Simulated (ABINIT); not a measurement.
H6PbCBr3N (Pm), treated twice.

The structure is monoclinic, space group Pm (No. 6). Conventional cell: a = 6.039 Å, b = 6.060 Å, c = 6.128 Å, α = 90.00°, β = 90.07°, γ = 90.00°. H has 1 N at 1.04 Å nearest. Nearest to H lie 1 N at 1.04 Å. Nearest to H lie 1 C at 1.09 Å. Nearest to H lie 1 C at 1.10 Å. Nearest to Pb lie 6 Br at 2.98 to 3.11 Å. Nearest to C lie 3 H at 1.09 to 1.10 Å and 1 N at 1.49 Å. Farther neighbours and most contacts between anions are not listed.

```xyz
12
Lattice="6.0385 0.0000 0.0000 0.0000 6.0597 0.0000 -0.0077 0.0000 6.1282" Properties=species:S:1:pos:R:3 pbc="T T T"
H     1.3105    5.2241    5.9332
H     1.0720    0.0000    1.2173
H     4.9819    5.1625    0.3776
H     5.2433    0.0000    4.9743
H     4.9819    0.8972    0.3776
H     1.3105    0.8356    5.9332
Pb    2.8662    3.0298    2.9292
C     5.4108    0.0000    6.0578
Br    2.5893    3.0298    5.9612
Br    2.6219    0.0000    3.1420
Br    5.8331    3.0298    2.7009
N     0.8488    0.0000    0.1990
```

The cell and positions are those that the Materials Project relaxed with its own functionals (PBE, PBE+U or r2SCAN), kept fixed. Spin-orbit coupling is left out unless a run names it.

The first (ABINIT, G0W0 on PBEsol, norm-conserving files, 2×2×2 mesh, 165 bands, screening to 89.8 eV, Godby-Needs plasmon pole) moved the gap on the mesh from 2.00 eV to 3.83 eV.

**Question.** What gap does the second give (ABINIT, evGW on PBEsol, norm-conserving files, 2×2×2 mesh, 165 bands, screening to 89.8 eV, Godby-Needs plasmon pole, carried to self-consistency)?

4.63 eV, that is +0.79 eV from the first. Updating W too weakens the screening and widens the gap further.

The 2×2×2 mesh is coarse for this cell, which bears on the long-range parts of exchange and screening.

Where an edge is built on 6p states of lead, bismuth or thallium, scalar-relativistic gaps usually stand too wide, by a few tenths to over one eV.

Measured cost of this study's runs, whether or not they are used above (ABINIT, PBEsol, H6PbCBr3N, 12 atoms, cutoff 37 Ha), all on 8 MPI ranks of Arm Neoverse V1, shared host:

| run | k-mesh | bands | screening cutoff | frequencies | runs | wall time |
| --- | --- | --- | --- | --- | --- | --- |
| SCF | 4×4×4 | – | – | – | 1 | 3.7 min |
| states at fixed density | 2×2×2 | 181 | – | – | 1 | 2.5 min |
| screening | 2×2×2 | 165 | 3.3 Ha | plasmon pole | 1 | 2.8 min |
| G0W0 self-energy | 2×2×2 | 165 | 3.3 Ha | plasmon pole | 1 | 21 s |
| screening, one cycle | 2×2×2 | 165 | 3.3 Ha | plasmon pole | 6 | 70 s to 1.7 min each |
| evGW self-energy, one cycle | 2×2×2 | 165 | 3.3 Ha | plasmon pole | 3 | 5.7 to 5.8 min each |

Each time is that of one step. Some steps read the files of earlier runs, which need not all be listed here.

[Paths, hosts, dates, memory and timing lines, banners, echoed tables and standing remarks are left out of the program output.]

[Logs are printed without paths, hosts, clocks, repeated set-up lines and the standing remarks that a program may print on its own settings, such as how far it seeks lower states.]

[Runs of the session that timed out or met a known fault of the program may be left out.]

[Hosts, paths, dates, database ids (printed as entryN), source tags and the programs' standing remarks are cut or masked in the printed files.]

[G0W0 gaps are taken among the corrected bands and points alone; a level outside them can change the order at an edge.]

[Where the unnamed code stands beside ABINIT at settings called matched, ABINIT's density can come from a denser mesh and the files from another edition; pairs whose starting gaps differed by over 0.03 eV were left out, so agreement reads better than it is.]
